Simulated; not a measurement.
**The energy per atom of Nb2Al (P4_2/mnm)**

Aim: the relaxed structure and energy per atom of Nb2Al (P4_2/mnm), a reference for formation energies.

Calculated with an electronic-structure code; plane-wave PAW DFT, r2SCAN; relaxation of a reference phase for chemical potentials; PAW set soft_1.

## 1. Set-up

Symmetry: P4_2/mnm, No. 136, tetragonal system. The conventional cell has a = 9.992 Å, b = 9.992 Å, c = 5.184 Å, α = 90.00°, β = 90.00°, γ = 90.00°. Nearest to Al lie 4 Al at 2.70 Å and 8 Nb at 2.88 to 2.98 Å. Al has 2 Al at 2.70 to 2.74 Å and 10 Nb at 2.80 to 3.06 Å nearest. Nearest to Nb lie 3 Nb at 2.77 to 2.93 Å and 6 Al at 2.98 to 3.06 Å. Nearest to Nb lie 2 Nb at 2.65 to 2.77 Å and 4 Al at 2.80 to 2.84 Å. Nearest to Nb lie 2 Nb at 2.57 to 2.62 Å and 5 Al at 2.88 to 2.92 Å. Farther neighbours are not listed.

## 2. Reference phase

Lattice and positions are set free, within the symmetry that the program keeps.

Contents of r2scan/input.yaml:

```yaml
crystal:
  lattice:
    - [9.9922441, 0.0, 0.0]
    - [0.0, 9.9922441, 0.0]
    - [0.0, 0.0, 5.183777]
  atoms:
    - { symbol: Al, position: [0.0, 0.0, 0.0] }
    - { symbol: Al, position: [0.5, 0.5, 0.5] }
    - { symbol: Al, position: [0.93293246, 0.26127676, 0.0] }
    - { symbol: Al, position: [0.23872324, 0.43293246, 0.5] }
    - { symbol: Al, position: [0.76127676, 0.56706754, 0.5] }
    - { symbol: Al, position: [0.06706754, 0.73872324, 0.0] }
    - { symbol: Al, position: [0.43293246, 0.23872324, 0.5] }
    - { symbol: Al, position: [0.56706754, 0.76127676, 0.5] }
    - { symbol: Al, position: [0.26127676, 0.93293246, 0.0] }
    - { symbol: Al, position: [0.73872324, 0.06706754, 0.0] }
    - { symbol: Nb, position: [0.3964994, 0.3964994, 0.0] }
    - { symbol: Nb, position: [0.1035006, 0.8964994, 0.5] }
    - { symbol: Nb, position: [0.8964994, 0.1035006, 0.5] }
    - { symbol: Nb, position: [0.6035006, 0.6035006, 0.0] }
    - { symbol: Nb, position: [0.46478468, 0.12780853, 0.0] }
    - { symbol: Nb, position: [0.37219147, 0.96478468, 0.5] }
    - { symbol: Nb, position: [0.62780853, 0.03521532, 0.5] }
    - { symbol: Nb, position: [0.53521532, 0.87219147, 0.0] }
    - { symbol: Nb, position: [0.96478468, 0.37219147, 0.5] }
    - { symbol: Nb, position: [0.03521532, 0.62780853, 0.5] }
    - { symbol: Nb, position: [0.12780853, 0.46478468, 0.0] }
    - { symbol: Nb, position: [0.87219147, 0.53521532, 0.0] }
    - { symbol: Nb, position: [0.18141554, 0.18141554, 0.25245403] }
    - { symbol: Nb, position: [0.31858446, 0.68141554, 0.75245403] }
    - { symbol: Nb, position: [0.68141554, 0.31858446, 0.75245403] }
    - { symbol: Nb, position: [0.81858446, 0.81858446, 0.25245403] }
    - { symbol: Nb, position: [0.68141554, 0.31858446, 0.24754597] }
    - { symbol: Nb, position: [0.31858446, 0.68141554, 0.24754597] }
    - { symbol: Nb, position: [0.18141554, 0.18141554, 0.74754597] }
    - { symbol: Nb, position: [0.81858446, 0.81858446, 0.74754597] }
basis:
  ecutwfc: 500
  xc_grid: 2
hamiltonian:
  xc: r2scan
  pseudopotentials: { kind: paw, paw: { folder: soft_1 } }
kpoints:
  mp_grid: { grid: [4, 4, 8] }
scf:
  occupations: { method: fermi_dirac, width: 0.05 }
  max_iter: 150
output:
  forces: true
  stress: true
relax:
  f_tol: 0.01
  max_steps: 60
  cell: {}
checkpoint:
  write: "../r2scan.run"
  compress: false
  write_wavefunctions: false
  write_every: 100000
```

On the command line:

```
$ dft run input.yaml --threads 4 --pin off --max-ram 6594MiB --backend cpu --events-out ev --progress --plain --runs-dir out
```

Numbers of over 12 decimals in the logs are rounded to 6 here.

Output:

```text
[... repeated set-up lines and file paths are left out, and long positions are rounded to six places ...]
Engine: dft, aarch64-unknown-linux-gnu
Pseudopotentials: kind: paw
Pseudopotential: Al, paw, valence charge 3, recommended cutoff 500 eV (meta_gga), soft_1/Al.paw
Pseudopotential: Nb, paw, valence charge 13, recommended cutoff 500 eV (meta_gga), soft_1/Nb.paw
Functional definition: r2SCAN
  parameter k0 = 0.174
  parameter k1 = 0.065
  parameter a1 = 4.9479
  exchange = r2scan_x(k0 = k0, k1 = k1, a1 = a1)
  correlation = r2scan_c
Crystal: 30 atoms, lattice volume = 517.574 Å³
Basis set: ecut = 500 eV, 13219 PW (Γ), exchange–correlation on 150×150×80 points (8 copies of the dense FFT grid, shifted against one another)
Bands: 175, of which v1, the nominal top of the filled ones, is band 145 counted from 1 (144 counted from 0)
Symmetry: 16 space group operations
Space group: P42/mnm (ITA 136), of the structure as read, at distance tolerance 8.0e-5 Å
k-points: 30 of 128
Non-local potential: Al, projectors of the file, l = 0: 2, l = 1: 2, l = 2: 1
Non-local potential: Nb, projectors of the file, l = 0: 3, l = 1: 2, l = 2: 2, l = 3: 1
PAW form: soft (Blöchl's): semilocal exchange-correlation on the pseudo side does not see the compensation charge
PAW frozen core: Al, regenerated for the run's functional (the file was generated under x = pbe(κ = 0.804, μ = 0.219515), c = pbe(β = 0.066725))
PAW frozen core: Nb, regenerated for the run's functional (the file was generated under x = pbe(κ = 0.804, μ = 0.219515), c = pbe(β = 0.066725))
PAW one-centre angular grid: Al, 302 points (default); XC on 160 Gauss nodes
PAW one-centre angular grid: Nb, 590 points (default); XC on 160 Gauss nodes
Initial density: superposition of atomic densities (chi_scale 0.1, normalization cell, long waves kept (reshape's long-wave potential 0.00 eV rms))
Initial wavefunctions: pseudopotential atomic-orbital guess
Functional: x = r2scan, c = r2scan; τ floored in thin density (d = 2e-4 eV/Å³)
SCF iter   1: F=—  HF=-96699.103079 eV  |F-HF|=—  |Δ(HF+E_count)|=         —  Δρ=7.77e-2  dr2=4.90e1  dr2_τ=1.11e0  ethr=3.10e-3  ⟨swp⟩=6.1  Hψ=19239  notcnv=0  defer=63
preconditioner: auto → Kerker (q_TF=auto, 2.477 Å⁻¹)  [metal: Δε(μ)=0.009 eV  Ē_g=4.641 eV  σ=0.050 eV  W_gap=0.05  n_scr=120 (ndim 8)  ℏωp=18.6 eV  f_vac=0.000  D(μ)=17.52/eV (n_scr^D=120)]
SCF iter   2: F=—  HF=-96689.578249 eV  |F-HF|=—  |Δ(HF+E_count)|=    9.52e0  Δρ=4.19e-2  dr2=1.10e1  dr2_τ=6.81e-1  ethr=3.10e-3  ⟨swp⟩=3.0  Hψ=10841  notcnv=0  defer=301
SCF iter   3: F=—  HF=-96687.734031 eV  |F-HF|=—  |Δ(HF+E_count)|=    1.84e0  Δρ=1.12e-2  dr2=1.15e0  dr2_τ=1.80e-1  ethr=3.10e-3  ⟨swp⟩=3.6  Hψ=10446  notcnv=0  defer=301
SCF iter   4: F=—  HF=-96687.781363 eV  |F-HF|=—  |Δ(HF+E_count)|=   4.73e-2  Δρ=4.84e-3  dr2=1.93e-1  dr2_τ=1.94e-2  ethr=3.98e-4  ⟨swp⟩=2.7  Hψ=6947  notcnv=0  defer=298
SCF iter   5: F=—  HF=-96687.780538 eV  |F-HF|=—  |Δ(HF+E_count)|=   8.25e-4  Δρ=1.68e-3  dr2=2.35e-2  dr2_τ=2.29e-3  ethr=6.65e-5  ⟨swp⟩=2.1  Hψ=7470  notcnv=0  defer=298
SCF iter   6: F=—  HF=-96687.779978 eV  |F-HF|=—  |Δ(HF+E_count)|=   5.60e-4  Δρ=7.08e-4  dr2=7.36e-3  dr2_τ=6.94e-4  ethr=8.12e-6  ⟨swp⟩=2.0  Hψ=6774  notcnv=0  defer=298
SCF iter   7: F=—  HF=-96687.779398 eV  |F-HF|=—  |Δ(HF+E_count)|=   5.79e-4  Δρ=1.36e-4  dr2=2.60e-4  dr2_τ=1.63e-5  ethr=2.54e-6  ⟨swp⟩=2.0  Hψ=6145  notcnv=0  defer=298
SCF iter   8: F=—  HF=-96687.779384 eV  |F-HF|=—  |Δ(HF+E_count)|=   1.39e-5  Δρ=3.20e-5  dr2=8.54e-6  dr2_τ=7.36e-7  ethr=8.98e-8  ⟨swp⟩=2.0  Hψ=6775  notcnv=0  defer=298
SCF iter   9: F=—  HF=-96687.778285 eV  |F-HF|=—  |Δ(HF+E_count)|=   1.10e-3  Δρ=6.39e-6  dr2=2.90e-7  dr2_τ=5.99e-9  ethr=2.94e-9  ⟨swp⟩=2.0  Hψ=7137  notcnv=0  defer=298
SCF iter  10: F=-96687.778285 eV  HF=-96687.778285 eV  |F-HF|=2.08e-9  |Δ(HF+E_count)|=   5.81e-8  Δρ=8.26e-7  dr2=4.79e-9  dr2_τ=3.21e-10  ethr=3.45e-11  ⟨swp⟩=4.0  Hψ=15781  notcnv=0
SCF 1 converged in 10 iterations: F = -96687.778285 eV  dr2 = 4.79e-9
  greatest PAW one-centre occupation: 1.001 electrons in one spin orbital (limit 2), on the Nb atom at site 21 (counted from 0), in its partial waves of l = 0
relax step   1: F+E_penalty+E_count = -96687.77828488 eV  Δ(F+E_penalty+E_count) = +0.000e0 eV  max|allowed force component| = 5.413e-2 eV/Å  Δτ_max = 0.0000 Å  P = -1.584 GPa  Ω = 517.574 Å³  (10 SCF iters, dr2 threshold 1.00e-7 eV, accepted)
[... the SCF cycles and remarks between the steps are left out from here to the last step ...]
relax step   2: F+E_penalty+E_count = -96687.68405331 eV  Δ(F+E_penalty+E_count) = +9.423e-2 eV  max|allowed force component| = 1.184e-1 eV/Å  Δτ_max = 0.0060 Å  P = +3.734 GPa  Ω = 501.820 Å³  energy of the carried Pulay correction = +6.344e-3 eV  (7 SCF iters, dr2 threshold 3.00e-6 eV, rejected (line search))
relax step   3: F+E_penalty+E_count = -96687.80710812 eV  Δ(F+E_penalty+E_count) = -2.882e-2 eV  max|allowed force component| = 1.957e-2 eV/Å  Δτ_max = 0.0055 Å  P = -0.053 GPa  Ω = 512.772 Å³  energy of the carried Pulay correction = +1.913e-3 eV  (9 SCF iters, accepted)
relax step   4: F+E_penalty+E_count = -96687.80748879 eV  Δ(F+E_penalty+E_count) = -3.807e-4 eV  max|allowed force component| = 9.519e-3 eV/Å  Δτ_max = 0.0016 Å  P = +0.013 GPa  Ω = 512.565 Å³  energy of the carried Pulay correction = +1.996e-3 eV  (7 SCF iters, dr2 threshold 3.08e-8 eV, accepted)
Initial wavefunctions: pseudopotential atomic-orbital guess (no wavefunctions were taken with the density)
iter 1 solved again at ethr=2.95e-7 eV; its pass at ethr=3.10e-3 eV (dr2=8.56e-4 eV) is discarded
SCF iter   1: F=—  HF=-96687.806627 eV  |F-HF|=—  |Δ(HF+E_count)|=         —  Δρ=2.36e-5  dr2=2.98e-7  dr2_τ=3.63e-6  ethr=2.95e-7  ⟨swp⟩=3.1  Hψ=32957  notcnv=0
eigensolver tolerance schedule: the retry pair's looser diagonalisation over-reported the residual by 2866.28 of it (diagonalisation noise at 0.38 of the residual, at the tolerance the schedule requests for it); [...]
SCF iter   2: F=—  HF=-96687.805548 eV  |F-HF|=—  |Δ(HF+E_count)|=   1.08e-3  Δρ=1.29e-5  dr2=9.31e-8  dr2_τ=1.22e-7  ethr=1.03e-10  ⟨swp⟩=2.2  Hψ=9664  notcnv=0
SCF iter   3: F=—  HF=-96687.805548 eV  |F-HF|=—  |Δ(HF+E_count)|=   1.40e-7  Δρ=7.29e-7  dr2=7.28e-9  dr2_τ=1.47e-9  ethr=3.21e-11  ⟨swp⟩=2.8  Hψ=10566  notcnv=0
SCF iter   4: F=-96687.805548 eV  HF=-96687.805548 eV  |F-HF|=1.89e-10  |Δ(HF+E_count)|=  2.91e-11  Δρ=2.52e-7  dr2=1.29e-10  dr2_τ=1.20e-10  ethr=1.00e-12  ⟨swp⟩=3.0  Hψ=17253  notcnv=0
SCF 5 converged in 4 iterations: F = -96687.805548 eV  dr2 = 1.29e-10
relax step   5: F+E_penalty+E_count = -96687.80554831 eV  Δ(F+E_penalty+E_count) = +1.940e-3 eV  max|allowed force component| = 9.511e-3 eV/Å  Δτ_max = 0.0000 Å  P = +0.012 GPa  Ω = 512.565 Å³  stress off target by 2.54e-2 GPa  SCF on the basis re-selected at this cell (its energy is not comparable with the rows above)  (4 SCF iters)
basis re-selected at this cell: Δ(F+E_penalty+E_count) = +1.940e-3 eV, ΔP = -0.001 GPa vs the last step (what re-selecting the basis moved, of the pressure what is left beyond the Pulay correction that the steps carried, after the strain that the cell walked [...]
SCF converged after 4 iterations
Free energy (F): -96687.805548 eV
Harris-Foulkes:  -96687.805548 eV  (|F-HF|=1.89e-10)
Internal energy: -96687.649769 eV  (E = F + TS)
E sigma→0 (E₀):  -96687.727659 eV
Entropy (-TS):   -0.155779 eV (-5.193 meV/atom)
Fermi energy:    14.976849 eV
--- Per-component energies (eV) ---
  E_band       = -2044.248513
  E_kinetic    = 7674.200063
  E_local      = -17080.836983  (includes V_loc(G=0)·N_el)
  E_nonlocal   = 1989.646007
  E_hartree    = 6135.342893
  E_xc         = -3543.805741
  E_vxc        = -4759.384471  (∫ρ·V_xc dr)
  E_paw        = -66740.276063  (= ΣΔE_a)
  E_vpaw       = -2429.956944  (= ΣTr[D̂ρ^β])
  E_aug_tail   = 0.000496  (compensation charges beyond the density's cutoff)
  E_vtau       = 291.398120  (kinetic-family band-sum trace: ∫τ·v_τ [+ j·A + Jᵃ·Aᵃ] dr)
  E_ewald      = -25117.470756
  E_core_change = -4.449686  (= ΣΔE_core)
  E_smearing   = -0.155779  (= −TS)
  E_closure    = 0.000000  (closes the sum)
  Σ components = -96687.805548   (vs F -96687.805548, Δ=0.00e0)
--- Forces (eV/Å), atoms counted from 1 ---
  atom   1  Al     0.00000000     0.00000000     0.00000000
  atom   2  Al     0.00000000    -0.00000000     0.00000000
  atom   3  Al    -0.00180962    -0.00951081     0.00000000
  atom   4  Al     0.00951081    -0.00180962     0.00000000
  atom   5  Al    -0.00951081     0.00180962     0.00000000
  atom   6  Al     0.00180962     0.00951081     0.00000000
  atom   7  Al    -0.00180962     0.00951081     0.00000000
  atom   8  Al     0.00180962    -0.00951081     0.00000000
  atom   9  Al    -0.00951081    -0.00180962     0.00000000
  atom  10  Al     0.00951081     0.00180962     0.00000000
  atom  11  Nb    -0.00185090    -0.00185090     0.00000000
  atom  12  Nb     0.00185090    -0.00185090     0.00000000
  atom  13  Nb    -0.00185090     0.00185090     0.00000000
  atom  14  Nb     0.00185090     0.00185090     0.00000000
  atom  15  Nb     0.00211162    -0.00273914     0.00000000
  atom  16  Nb     0.00273914     0.00211162     0.00000000
  atom  17  Nb    -0.00273914    -0.00211162     0.00000000
  atom  18  Nb    -0.00211162     0.00273914     0.00000000
  atom  19  Nb     0.00211162     0.00273914     0.00000000
  atom  20  Nb    -0.00211162    -0.00273914     0.00000000
  atom  21  Nb    -0.00273914     0.00211162     0.00000000
  atom  22  Nb     0.00273914    -0.00211162     0.00000000
  atom  23  Nb     0.00128303     0.00128303     0.00595207
  atom  24  Nb    -0.00128303     0.00128303     0.00595207
  atom  25  Nb     0.00128303    -0.00128303     0.00595207
  atom  26  Nb    -0.00128303    -0.00128303     0.00595207
  atom  27  Nb     0.00128303    -0.00128303    -0.00595207
  atom  28  Nb    -0.00128303     0.00128303    -0.00595207
  atom  29  Nb     0.00128303     0.00128303    -0.00595207
  atom  30  Nb    -0.00128303    -0.00128303    -0.00595207
  max |Σ_I F_I| component: 5.42e-18 eV/Å
--- Stress (GPa, compression-positive) ---
        0.025393       0.000000       0.000000
        0.000000       0.025393       0.000000
        0.000000       0.000000      -0.014334
  P = ⅓ Tr σ = 0.0122 GPa (0.122 kbar)
--- Relaxed structure (4 steps of the walk, 3 accepted, 1 SCFs on fresh bases) ---
  F+E_penalty+E_count = -96687.80554831 eV   max|allowed force component| = 9.511e-3 eV/Å   (the final SCF, on the basis selected at the relaxed cell)
  cell:  # Å, volume = 512.5648 Å³
    - [9.966264, 0.0, 0.0]
    - [0, 9.966264, 0.0]
    - [0.0, 0.0, 5.160407]
  atoms:
    - { symbol: Al, position: [0, 0, 0.0] }
    - { symbol: Al, position: [0.5, 0.5, 0.500000] }
    - { symbol: Al, position: [0.933078, 0.261110, 0.0] }
    - { symbol: Al, position: [0.238890, 0.433078, 0.500000] }
    - { symbol: Al, position: [0.761110, 0.566922, 0.500000] }
    - { symbol: Al, position: [0.066922, 0.738890, 0.0] }
    - { symbol: Al, position: [0.433078, 0.238890, 0.500000] }
    - { symbol: Al, position: [0.566922, 0.761110, 0.500000] }
    - { symbol: Al, position: [0.261110, 0.933078, 0.0] }
    - { symbol: Al, position: [0.738890, 0.066922, 0.0] }
    - { symbol: Nb, position: [0.396226, 0.396226, 0.0] }
    - { symbol: Nb, position: [0.103774, 0.896226, 0.500000] }
    - { symbol: Nb, position: [0.896226, 0.103774, 0.500000] }
    - { symbol: Nb, position: [0.603774, 0.603774, 0.0] }
    - { symbol: Nb, position: [0.464853, 0.127423, 0.0] }
    - { symbol: Nb, position: [0.372577, 0.964853, 0.500000] }
    - { symbol: Nb, position: [0.627423, 0.035147, 0.500000] }
    - { symbol: Nb, position: [0.535147, 0.872577, 0.0] }
    - { symbol: Nb, position: [0.964853, 0.372577, 0.500000] }
    - { symbol: Nb, position: [0.035147, 0.627423, 0.500000] }
    - { symbol: Nb, position: [0.127423, 0.464853, 0.0] }
    - { symbol: Nb, position: [0.872577, 0.535147, 0.0] }
    - { symbol: Nb, position: [0.181439, 0.181439, 0.252811] }
    - { symbol: Nb, position: [0.318561, 0.681439, 0.752811] }
    - { symbol: Nb, position: [0.681439, 0.318561, 0.752811] }
    - { symbol: Nb, position: [0.818561, 0.818561, 0.252811] }
    - { symbol: Nb, position: [0.681439, 0.318561, 0.247189] }
    - { symbol: Nb, position: [0.318561, 0.681439, 0.247189] }
    - { symbol: Nb, position: [0.181439, 0.181439, 0.747189] }
    - { symbol: Nb, position: [0.818561, 0.818561, 0.747189] }
```

Elapsed: 6 min, on 4 threads of Arm Neoverse V2, shared host; peak memory 4.1 GiB.

Step by step:

| step | energy less that of the first step (eV) | largest force component (eV/Å) | pressure (GPa) | volume (Å³) |
| --- | --- | --- | --- | --- |
| 1 | 0.0000 | 0.0541 | -1.58 | 517.57 |
| 2 | 0.0942 | 0.1184 | 3.73 | 501.82 |
| 3 | -0.0288 | 0.0196 | -0.05 | 512.77 |
| 4 | -0.0292 | 0.0095 | 0.01 | 512.56 |
| 5* | -0.0273 | 0.0095 | 0.01 | 512.56 |

Relaxation steps marked * repeat the geometry before them on a plane-wave basis chosen anew for their cell, so energy and pressure can jump there. Relaxation step 2 was tried and not accepted.

The run keeps the 16 symmetry operations that it works with, so distortions that break them were not tested.

```csv
"conventional cell, symmetrised",before,after,change
a (Å),9.992,9.966,-0.3 %
b (Å),9.992,9.966,-0.3 %
c (Å),5.184,5.160,-0.5 %
volume (Å³/atom),17.25,17.09,-1.0 %
```

Final coordinates:

```xyz
30
Lattice="9.9663 0.0000 0.0000 0.0000 9.9663 0.0000 0.0000 0.0000 5.1604" Properties=species:S:1:pos:R:3 pbc="T T T"
Al    0.0000    0.0000    0.0000
Al    4.9831    4.9831    2.5802
Al    9.2993    2.6023    0.0000
Al    2.3808    4.3162    2.5802
Al    7.5854    5.6501    2.5802
Al    0.6670    7.3640    0.0000
Al    4.3162    2.3808    2.5802
Al    5.6501    7.5854    2.5802
Al    2.6023    9.2993    0.0000
Al    7.3640    0.6670    0.0000
Nb    3.9489    3.9489    0.0000
Nb    1.0342    8.9320    2.5802
Nb    8.9320    1.0342    2.5802
Nb    6.0174    6.0174    0.0000
Nb    4.6329    1.2699    0.0000
Nb    3.7132    9.6160    2.5802
Nb    6.2531    0.3503    2.5802
Nb    5.3334    8.6963    0.0000
Nb    9.6160    3.7132    2.5802
Nb    0.3503    6.2531    2.5802
Nb    1.2699    4.6329    0.0000
Nb    8.6963    5.3334    0.0000
Nb    1.8083    1.8083    1.3046
Nb    3.1749    6.7914    3.8848
Nb    6.7914    3.1749    3.8848
Nb    8.1580    8.1580    1.3046
Nb    6.7914    3.1749    1.2756
Nb    3.1749    6.7914    1.2756
Nb    1.8083    1.8083    3.8558
Nb    8.1580    8.1580    3.8558
```

Numbers from this step:

| Property | Result |
| --- | --- |
| energy per atom on the program's zero | -3222.9243 eV |

The relaxation ends with a largest force component of 0.0095 eV/Å and a pressure of 0.01 GPa.

## 3. Outcome

| Property | Result |
| --- | --- |
| formation energy from Al (fcc) and Nb (bcc) | -0.347 eV/atom |
| volume per atom, start and end | 17.25 and 17.09 Å³ |
| cell vectors at the end, lengths | 9.966, 9.966, 5.160 Å |

In words: The cell shrank by 1.0 % in volume. The energy per atom is on the program's own zero and has a meaning only in differences between runs alike.

[Logs are printed without paths, hosts, clocks, repeated set-up lines and the standing remarks that a program may print on its own settings, such as how far it seeks lower states.]

[Elemental Th, Pa, Ac and Ra were run at their measured lattice, without relaxation.]

[Hosts, paths, dates, database ids (printed as entryN), source tags and the programs' standing remarks are cut or masked in the printed files.]
